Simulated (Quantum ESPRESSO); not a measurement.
# AgBr: band edges, effective masses and transport, part 4 of 5

Aim: where do the bands of AgBr have their extrema, how heavy are electrons and holes, and what Seebeck coefficient follows?

Quantum ESPRESSO 7.5; DFT LDA, scalar-relativistic, plane waves, PseudoDojo norm-conserving pseudopotentials.

So far, gap on the ground-state mesh (eV): step 2 (a first look on a coarse mesh) 0.375; step 3 (relaxing the structure) 0.380. The relaxed cell has a = 5.583 Å (conventional setting).

The database entry behind the starting cell differs from later determinations by our own check (about 0.6 % short of the room-temperature cell), so it need not match the best structure at ambient conditions.

## (5) Band mesh and path

A mesh of 20×20×20 points at fixed density shows where the extrema lie and feeds the interpolation.

File nscf.in:

```
&CONTROL
  verbosity = 'high'
  calculation = 'nscf'
  prefix      = 'x'
  outdir      = './tmp'
  pseudo_dir  = './pseudo'
/
&SYSTEM
  nbnd = 21
  ibrav       = 0
  nat         = 2
  ntyp        = 2
  ecutwfc     = 86.0
  occupations = 'fixed'
/
&ELECTRONS
  diago_full_acc = .true.
  diago_thr_init = 1.0d-9
  conv_thr         = 1.0d-12
  mixing_beta      = 0.7
  electron_maxstep = 100
/
ATOMIC_SPECIES
 Ag    107.8682  Ag.upf
 Br     79.9040  Br.upf
CELL_PARAMETERS angstrom
     0.000000000    2.791655800    2.791655800
     2.791655800    0.000000000    2.791655800
     2.791655800    2.791655800    0.000000000
ATOMIC_POSITIONS crystal
 Ag     0.000000000   0.000000000   0.000000000
 Br     0.500000000   0.500000000   0.500000000
K_POINTS automatic
 20 20 20 0 0 0
```

Run with:

```sh
$ OMP_NUM_THREADS=1 mpirun -n 4 pw.x -nk 4 -in nscf.in > nscf.out
```

The program printed:

```text
[banner, memory and clock lines left out]
Program PWSCF v.7.5

     Atomic positions and unit cell read from directory:
     ./tmp/x.save/

     Message from routine setup:
     using ibrav=0 with symmetry is DISCOURAGED, use correct ibrav instead

     G-vector sticks info

     bravais-lattice index     =            0
     lattice parameter (alat)  =       7.4606  a.u.
     unit-cell volume          =     293.6380 (a.u.)^3
     number of atoms/cell      =            2
     number of atomic types    =            2
     number of electrons       =        26.00
     number of Kohn-Sham states=           21
     kinetic-energy cutoff     =      86.0000  Ry
     charge density cutoff     =     344.0000  Ry
     Exchange-correlation= SLA  PW   NOGX NOGC
                           (   1   4   0   0   0   0   0)

     celldm(1)=   7.460634  celldm(2)=   0.000000  celldm(3)=   0.000000
     celldm(4)=   0.000000  celldm(5)=   0.000000  celldm(6)=   0.000000

     crystal axes: (cart. coord. in units of alat)
               a(1) = (   0.000000   0.707107   0.707107 )
               a(2) = (   0.707107   0.000000   0.707107 )
               a(3) = (   0.707107   0.707107   0.000000 )

     reciprocal axes: (cart. coord. in units 2 pi/alat)
               b(1) = ( -0.707107  0.707107  0.707107 )
               b(2) = (  0.707107 -0.707107  0.707107 )
               b(3) = (  0.707107  0.707107 -0.707107 )

     PseudoPot. # 1 for Ag read from file:
     ./pseudo/Ag.upf
     Pseudo is Norm-conserving + core correction, Zval = 19.0
     Using radial grid of 1484 points,  6 beta functions with:
                l(1) =   0
                l(2) =   0
                l(3) =   1
                l(4) =   1
                l(5) =   2
                l(6) =   2

     PseudoPot. # 2 for Br read from file:
     ./pseudo/Br.upf
     Pseudo is Norm-conserving + core correction, Zval =  7.0
     Using radial grid of 1084 points,  6 beta functions with:
                l(1) =   0
                l(2) =   0
                l(3) =   1
                l(4) =   1
                l(5) =   2
                l(6) =   2

     atomic species   valence    mass     pseudopotential
     Ag               19.00   107.86820     Ag( 1.00)
     Br                7.00    79.90400     Br( 1.00)

     48 Sym. Ops., with inversion, found

   Cartesian axes

     site n.     atom                  positions (alat units)
         1        Ag     tau(   1) = (   0.0000000   0.0000000   0.0000000  )
         2        Br     tau(   2) = (   0.7071068   0.7071068   0.7071068  )

   Crystallographic axes

     site n.     atom                  positions (cryst. coord.)
         1        Ag     tau(   1) = (  0.0000000  0.0000000  0.0000000  )
         2        Br     tau(   2) = (  0.5000000  0.5000000  0.5000000  )

     number of k points=   256
                       cart. coord. in units 2pi/alat
        k(    1) = (   0.0000000   0.0000000   0.0000000), wk =   0.0002500
        k(    2) = (   0.0353553   0.0353553  -0.0353553), wk =   0.0020000
        k(    3) = (   0.0707107   0.0707107  -0.0707107), wk =   0.0020000
        k(    4) = (   0.1060660   0.1060660  -0.1060660), wk =   0.0020000
        k(    5) = (   0.1414214   0.1414214  -0.1414214), wk =   0.0020000
        k(    6) = (   0.1767767   0.1767767  -0.1767767), wk =   0.0020000
        [...]

                       cryst. coord.
        k(    1) = (   0.0000000   0.0000000   0.0000000), wk =   0.0002500
        k(    2) = (  -0.0000000  -0.0000000   0.0500000), wk =   0.0020000
        k(    3) = (  -0.0000000  -0.0000000   0.1000000), wk =   0.0020000
        k(    4) = (   0.0000000   0.0000000   0.1500000), wk =   0.0020000
        k(    5) = (  -0.0000000  -0.0000000   0.2000000), wk =   0.0020000
        k(    6) = (   0.0000000   0.0000000   0.2500000), wk =   0.0020000
        [...]

     Dense  grid:    31415 G-vectors     FFT dimensions: (  45,  45,  45)

     Dynamical RAM for                 wfc:       1.27 MB

     Dynamical RAM for     wfc (w. buffer):       1.27 MB

     Dynamical RAM for           str. fact:       0.96 MB

     Dynamical RAM for           local pot:       0.00 MB

     Dynamical RAM for          nlocal pot:       2.17 MB

     Dynamical RAM for                qrad:       2.98 MB

     Dynamical RAM for          rho,v,vnew:       3.52 MB

     Dynamical RAM for           G-vectors:       2.04 MB

     Dynamical RAM for          h,s,v(r/c):       0.08 MB

     Dynamical RAM for          <psi|beta>:       0.01 MB

     Dynamical RAM for                 psi:       2.53 MB

     Dynamical RAM for                hpsi:       2.53 MB

     Dynamical RAM for      wfcinit/wfcrot:       2.54 MB

     The potential is recalculated from file :
     ./tmp/x.save/charge-density

     Starting wfcs are   14 randomized atomic wfcs +    7 random wfcs

     Band Structure Calculation
     Davidson diagonalization with overlap

     Computing kpt #:     1  of    64 on this pool

     Computing kpt #:     2  of    64 on this pool

     Computing kpt #:     3  of    64 on this pool

     Computing kpt #:     4  of    64 on this pool

     Computing kpt #:     5  of    64 on this pool

     Computing kpt #:     6  of    64 on this pool

     Computing kpt #:     7  of    64 on this pool

     Computing kpt #:     8  of    64 on this pool

     Computing kpt #:     9  of    64 on this pool

     Computing kpt #:    10  of    64 on this pool

     Computing kpt #:    11  of    64 on this pool

     Computing kpt #:    12  of    64 on this pool

     Computing kpt #:    13  of    64 on this pool

     Computing kpt #:    14  of    64 on this pool

     Computing kpt #:    15  of    64 on this pool

     Computing kpt #:    16  of    64 on this pool

[...]
Computing kpt #:    57  of    64 on this pool

     Computing kpt #:    58  of    64 on this pool

     Computing kpt #:    59  of    64 on this pool

     Computing kpt #:    60  of    64 on this pool

     Computing kpt #:    61  of    64 on this pool

     Computing kpt #:    62  of    64 on this pool

     Computing kpt #:    63  of    64 on this pool

     Computing kpt #:    64  of    64 on this pool

     ethr =  1.00E-09,  avg # of iterations = 24.2

     End of band structure calculation

          k = 0.0000 0.0000 0.0000 (  3839 PWs)   bands (ev):

   -80.9281 -44.5218 -44.5218 -44.5218  -6.3251   6.1413   6.1413   6.1413
     6.1440   6.1440   7.1487   7.1487   7.1487   9.7720  19.2362  19.2362
    19.2362  20.1292  21.2764  21.2764  21.2764

          k = 0.0354 0.0354-0.0354 (  3891 PWs)   bands (ev):

   -80.9281 -44.5218 -44.5218 -44.5218  -6.3124   6.0423   6.0423   6.0916
     6.1505   6.1505   7.0277   7.2641   7.2641   9.9661  18.7997  19.2038
    19.2038  20.4425  20.9224  20.9224  21.3993

          k = 0.0707 0.0707-0.0707 (  3903 PWs)   bands (ev):

   -80.9281 -44.5220 -44.5218 -44.5218  -6.2750   5.8218   5.8218   5.8981
     6.1766   6.1766   6.8163   7.5260   7.5260  10.4378  18.1072  19.0318
    19.0318  20.4740  20.4740  20.6140  21.9554

          k = 0.1061 0.1061-0.1061 (  3912 PWs)   bands (ev):

   -80.9281 -44.5224 -44.5219 -44.5219  -6.2157   5.5240   5.5737   5.5737
     6.2176   6.2176   6.7035   7.8402   7.8402  11.0238  17.4295  18.6057
    18.6057  20.3419  20.3419  20.5650  22.8355

     [... levels at further points cut ...]
          k =-0.7071 0.3536 0.0000 (  3972 PWs)   bands (ev):

   -80.9280 -44.5236 -44.5236 -44.5229  -5.6729   4.5539   4.7824   4.7824
     6.6598   6.6985   6.7510   6.7510   7.5286  13.1223  16.3348  16.9225
    16.9225  22.4143  22.4143  24.4639  25.6992

     highest occupied, lowest unoccupied level (ev):     9.3917    9.7720

     XML data file, pseudopotentials, collected wavefunctions
```

Elapsed: 46 s, on 4 MPI ranks of Arm Neoverse V1, shared host; peak memory 0.08 GiB; 3 min of CPU time.

Numbers from this step:

- gap on the band mesh: 0.3804 eV

## (6) Bands along a path

Eigenvalues along a path through the zone show the dispersion between the points of the mesh.

A path through the symmetry points, for the eye.

bands.in, as its differences from nscf.in of step 5:

```diff
@@ -2,3 +2,3 @@
   verbosity = 'high'
-  calculation = 'nscf'
+  calculation = 'bands'
   prefix      = 'x'
@@ -32,3 +32,12 @@
  Br     0.500000000   0.500000000   0.500000000
-K_POINTS automatic
- 20 20 20 0 0 0
+K_POINTS crystal
+ 50
+   0.000000000  0.000000000  0.000000000 1
+   0.062500000  0.000000000  0.062500000 1
+   0.125000000  0.000000000  0.125000000 1
+   0.187500000  0.000000000  0.187500000 1
+   0.250000000  0.000000000  0.250000000 1
+   0.312500000  0.000000000  0.312500000 1
+   0.375000000  0.000000000  0.375000000 1
+   0.437500000  0.000000000  0.437500000 1
+      [... 42 more points cut here ...]
```

Run with:

```sh
$ OMP_NUM_THREADS=1 mpirun -n 4 pw.x -nk 4 -in bands.in > bands.out
```

The program printed:

```text
[banner, memory and clock lines left out]
Program PWSCF v.7.5

     Atomic positions and unit cell read from directory:
     ./tmp/x.save/

     Message from routine setup:
     using ibrav=0 with symmetry is DISCOURAGED, use correct ibrav instead

     G-vector sticks info

     bravais-lattice index     =            0
     lattice parameter (alat)  =       7.4606  a.u.
     unit-cell volume          =     293.6380 (a.u.)^3
     number of atoms/cell      =            2
     number of atomic types    =            2
     number of electrons       =        26.00
     number of Kohn-Sham states=           21
     kinetic-energy cutoff     =      86.0000  Ry
     charge density cutoff     =     344.0000  Ry
     Exchange-correlation= SLA  PW   NOGX NOGC
                           (   1   4   0   0   0   0   0)

     celldm(1)=   7.460634  celldm(2)=   0.000000  celldm(3)=   0.000000
     celldm(4)=   0.000000  celldm(5)=   0.000000  celldm(6)=   0.000000

     crystal axes: (cart. coord. in units of alat)
               a(1) = (   0.000000   0.707107   0.707107 )
               a(2) = (   0.707107   0.000000   0.707107 )
               a(3) = (   0.707107   0.707107   0.000000 )

     reciprocal axes: (cart. coord. in units 2 pi/alat)
               b(1) = ( -0.707107  0.707107  0.707107 )
               b(2) = (  0.707107 -0.707107  0.707107 )
               b(3) = (  0.707107  0.707107 -0.707107 )

     PseudoPot. # 1 for Ag read from file:
     ./pseudo/Ag.upf
     Pseudo is Norm-conserving + core correction, Zval = 19.0
     Using radial grid of 1484 points,  6 beta functions with:
                l(1) =   0
                l(2) =   0
                l(3) =   1
                l(4) =   1
                l(5) =   2
                l(6) =   2

     PseudoPot. # 2 for Br read from file:
     ./pseudo/Br.upf
     Pseudo is Norm-conserving + core correction, Zval =  7.0
     Using radial grid of 1084 points,  6 beta functions with:
                l(1) =   0
                l(2) =   0
                l(3) =   1
                l(4) =   1
                l(5) =   2
                l(6) =   2

     atomic species   valence    mass     pseudopotential
     Ag               19.00   107.86820     Ag( 1.00)
     Br                7.00    79.90400     Br( 1.00)

     48 Sym. Ops., with inversion, found

   Cartesian axes

     site n.     atom                  positions (alat units)
         1        Ag     tau(   1) = (   0.0000000   0.0000000   0.0000000  )
         2        Br     tau(   2) = (   0.7071068   0.7071068   0.7071068  )

   Crystallographic axes

     site n.     atom                  positions (cryst. coord.)
         1        Ag     tau(   1) = (  0.0000000  0.0000000  0.0000000  )
         2        Br     tau(   2) = (  0.5000000  0.5000000  0.5000000  )

     number of k points=    50
                       cart. coord. in units 2pi/alat
        k(    1) = (   0.0000000   0.0000000   0.0000000), wk =   0.0400000
        k(    2) = (   0.0000000   0.0883883   0.0000000), wk =   0.0400000
        k(    3) = (   0.0000000   0.1767767   0.0000000), wk =   0.0400000
        k(    4) = (  -0.0000000   0.2651650   0.0000000), wk =   0.0400000
        k(    5) = (   0.0000000   0.3535534   0.0000000), wk =   0.0400000
        k(    6) = (   0.0000000   0.4419417  -0.0000000), wk =   0.0400000
        [...]

                       cryst. coord.
        k(    1) = (   0.0000000   0.0000000   0.0000000), wk =   0.0400000
        k(    2) = (   0.0625000   0.0000000   0.0625000), wk =   0.0400000
        k(    3) = (   0.1250000   0.0000000   0.1250000), wk =   0.0400000
        k(    4) = (   0.1875000   0.0000000   0.1875000), wk =   0.0400000
        k(    5) = (   0.2500000   0.0000000   0.2500000), wk =   0.0400000
        k(    6) = (   0.3125000   0.0000000   0.3125000), wk =   0.0400000
        [...]

     Dense  grid:    31415 G-vectors     FFT dimensions: (  45,  45,  45)

     Dynamical RAM for                 wfc:       1.27 MB

     Dynamical RAM for     wfc (w. buffer):       1.27 MB

     Dynamical RAM for           str. fact:       0.96 MB

     Dynamical RAM for           local pot:       0.00 MB

     Dynamical RAM for          nlocal pot:       2.17 MB

     Dynamical RAM for                qrad:       2.98 MB

     Dynamical RAM for          rho,v,vnew:       3.52 MB

     Dynamical RAM for           G-vectors:       2.04 MB

     Dynamical RAM for          h,s,v(r/c):       0.08 MB

     Dynamical RAM for          <psi|beta>:       0.01 MB

     Dynamical RAM for                 psi:       2.53 MB

     Dynamical RAM for                hpsi:       2.53 MB

     Dynamical RAM for      wfcinit/wfcrot:       2.54 MB

     The potential is recalculated from file :
     ./tmp/x.save/charge-density

     Starting wfcs are   14 randomized atomic wfcs +    7 random wfcs

     Band Structure Calculation
     Davidson diagonalization with overlap

     Computing kpt #:     1  of    13 on this pool

     Computing kpt #:     2  of    13 on this pool

     Computing kpt #:     3  of    13 on this pool

     Computing kpt #:     4  of    13 on this pool

     Computing kpt #:     5  of    13 on this pool

     Computing kpt #:     6  of    13 on this pool

     Computing kpt #:     7  of    13 on this pool

     Computing kpt #:     8  of    13 on this pool

     Computing kpt #:     9  of    13 on this pool

     Computing kpt #:    10  of    13 on this pool

     Computing kpt #:    11  of    13 on this pool

     Computing kpt #:    12  of    13 on this pool

     Computing kpt #:    13  of    13 on this pool

     ethr =  1.00E-09,  avg # of iterations = 21.6

     End of band structure calculation

          k = 0.0000 0.0000 0.0000 (  3839 PWs)   bands (ev):

   -80.9281 -44.5218 -44.5218 -44.5218  -6.3251   6.1413   6.1413   6.1413
     6.1440   6.1440   7.1487   7.1487   7.1487   9.7720  19.2362  19.2362
    19.2362  20.1292  21.2764  21.2764  21.2764

          k = 0.0000 0.0884 0.0000 (  3911 PWs)   bands (ev):

   -80.9281 -44.5219 -44.5218 -44.5218  -6.2988   5.7995   6.0969   6.0969
     6.1275   6.1515   7.1860   7.1860   7.2537  10.1742  18.6899  19.0493
    19.0493  19.8921  20.8347  21.6532  21.6532

          k = 0.0000 0.1768 0.0000 (  3919 PWs)   bands (ev):

   -80.9281 -44.5222 -44.5219 -44.5219  -6.2248   5.1798   5.9994   5.9994
     6.0884   6.1729   7.2562   7.2562   7.3724  11.1276  17.9942  18.0670
    18.7651  18.7651  22.0053  22.5031  22.5031

          k =-0.0000 0.2652 0.0000 (  3935 PWs)   bands (ev):

   -80.9280 -44.5226 -44.5221 -44.5221  -6.1170   4.6265   5.9071   5.9071
     6.0300   6.2050   7.2897   7.2897   7.4440  12.1840  16.5192  17.4116
    18.6501  18.6501  23.0024  23.3701  23.5349

     [... levels at further points cut ...]
          k = 0.0000 0.7071 0.0000 (  3984 PWs)   bands (ev):

   -80.9280 -44.5244 -44.5229 -44.5229  -5.7189   4.4084   5.7859   6.0867
     6.0867   6.3440   6.6594   6.6594   6.8189  10.5496  16.1925  18.5868
    20.6132  20.6132  24.5108  24.5108  25.0376

     XML data file, pseudopotentials, collected wavefunctions
```

Elapsed: 9.3 s, on 4 MPI ranks; peak memory 0.09 GiB.

The electronic bands at the labelled points (eV, zero at the Fermi or highest occupied level of the dense run; v1 is the highest filled band, c1 the lowest empty one):

```tsv
point	v4	v3	v2	v1	c1	c2
Γ	-3.25	-2.24	-2.24	-2.24	0.38	9.85
halfway	-3.15	-2.15	-2.15	-1.93	3.24	6.48
X	-3.05	-2.73	-2.73	-2.57	1.16	6.80
halfway	-2.75	-2.68	-2.43	-2.33	1.63	6.82
U	-2.80	-2.54	-2.33	-1.44	2.68	6.67
jump to K	-2.80	-2.54	-2.33	-1.44	2.68	6.67
halfway	-2.95	-2.39	-2.06	-0.25	3.75	6.29
Γ	-3.25	-2.24	-2.24	-2.24	0.38	9.85
halfway	-3.06	-2.68	-0.91	-0.91	2.74	6.98
L	-2.86	-2.47	0.00	0.00	3.26	6.42
halfway	-2.85	-2.54	-1.41	-0.76	4.40	4.93
W	-2.69	-2.64	-2.64	-1.86	3.73	6.94
halfway	-2.73	-2.71	-2.67	-2.10	2.15	6.92
X	-3.05	-2.73	-2.73	-2.57	1.16	6.80
```

The electronic bands as a text plot (rows in eV, shown from -6.1 to 4.8 only):

```
    4.6 |                     ++                     ++
    4.1 |                   ++                       + +
    3.7 |                  +    +                   +   ++++
    3.2 |     ++                             +++++++        +
    2.8 |    +  ++        +      ++         +
    2.3 |                +                                   +
    1.9 |  ++     +     +          ++      +                  +
    1.4 |          ++ ++                 ++                    ++
    1.0 | +          +               +
    0.5 |+                            +++
    0.1 |                     **                ****
   -0.4 |                   **  *            ***    **
   -0.9 |                  *     **         *        **
   -1.3 |                 *        **      *          ***
   -1.8 |    *****       *           *   **            * ****
   -2.2 |************  ******************               *    ***
   -2.7 |         ************** ****    ************************
   -3.1 |***************************************     ***      ***
   -3.6 | *************          *****  ***                    **
   -4.0 |  **          ***    ***  **      *                 ***
   -4.5 |               ***********         ****     *********
   -5.0 |    ***   ********                 *   ******  *********
   -5.4 |       ***        ******            **       **
   -5.9 |                                      *******
         Γ           X  U|K            Γ         L        W     X
```

On this path the gap is indirect, 0.38 eV, with the valence top at L and the conduction bottom at Γ. The least direct gap is 2.62 eV.

[end of part 4 of 5]

[Launcher and loader lines and one remark on files are left out of these logs.]

[Logs are printed without paths, hosts, clocks, repeated set-up lines and the standing remarks that a program may print on its own settings, such as how far it seeks lower states.]

[Hosts, paths, dates, database ids (printed as entryN), source tags and the programs' standing remarks are cut or masked in the printed files.]
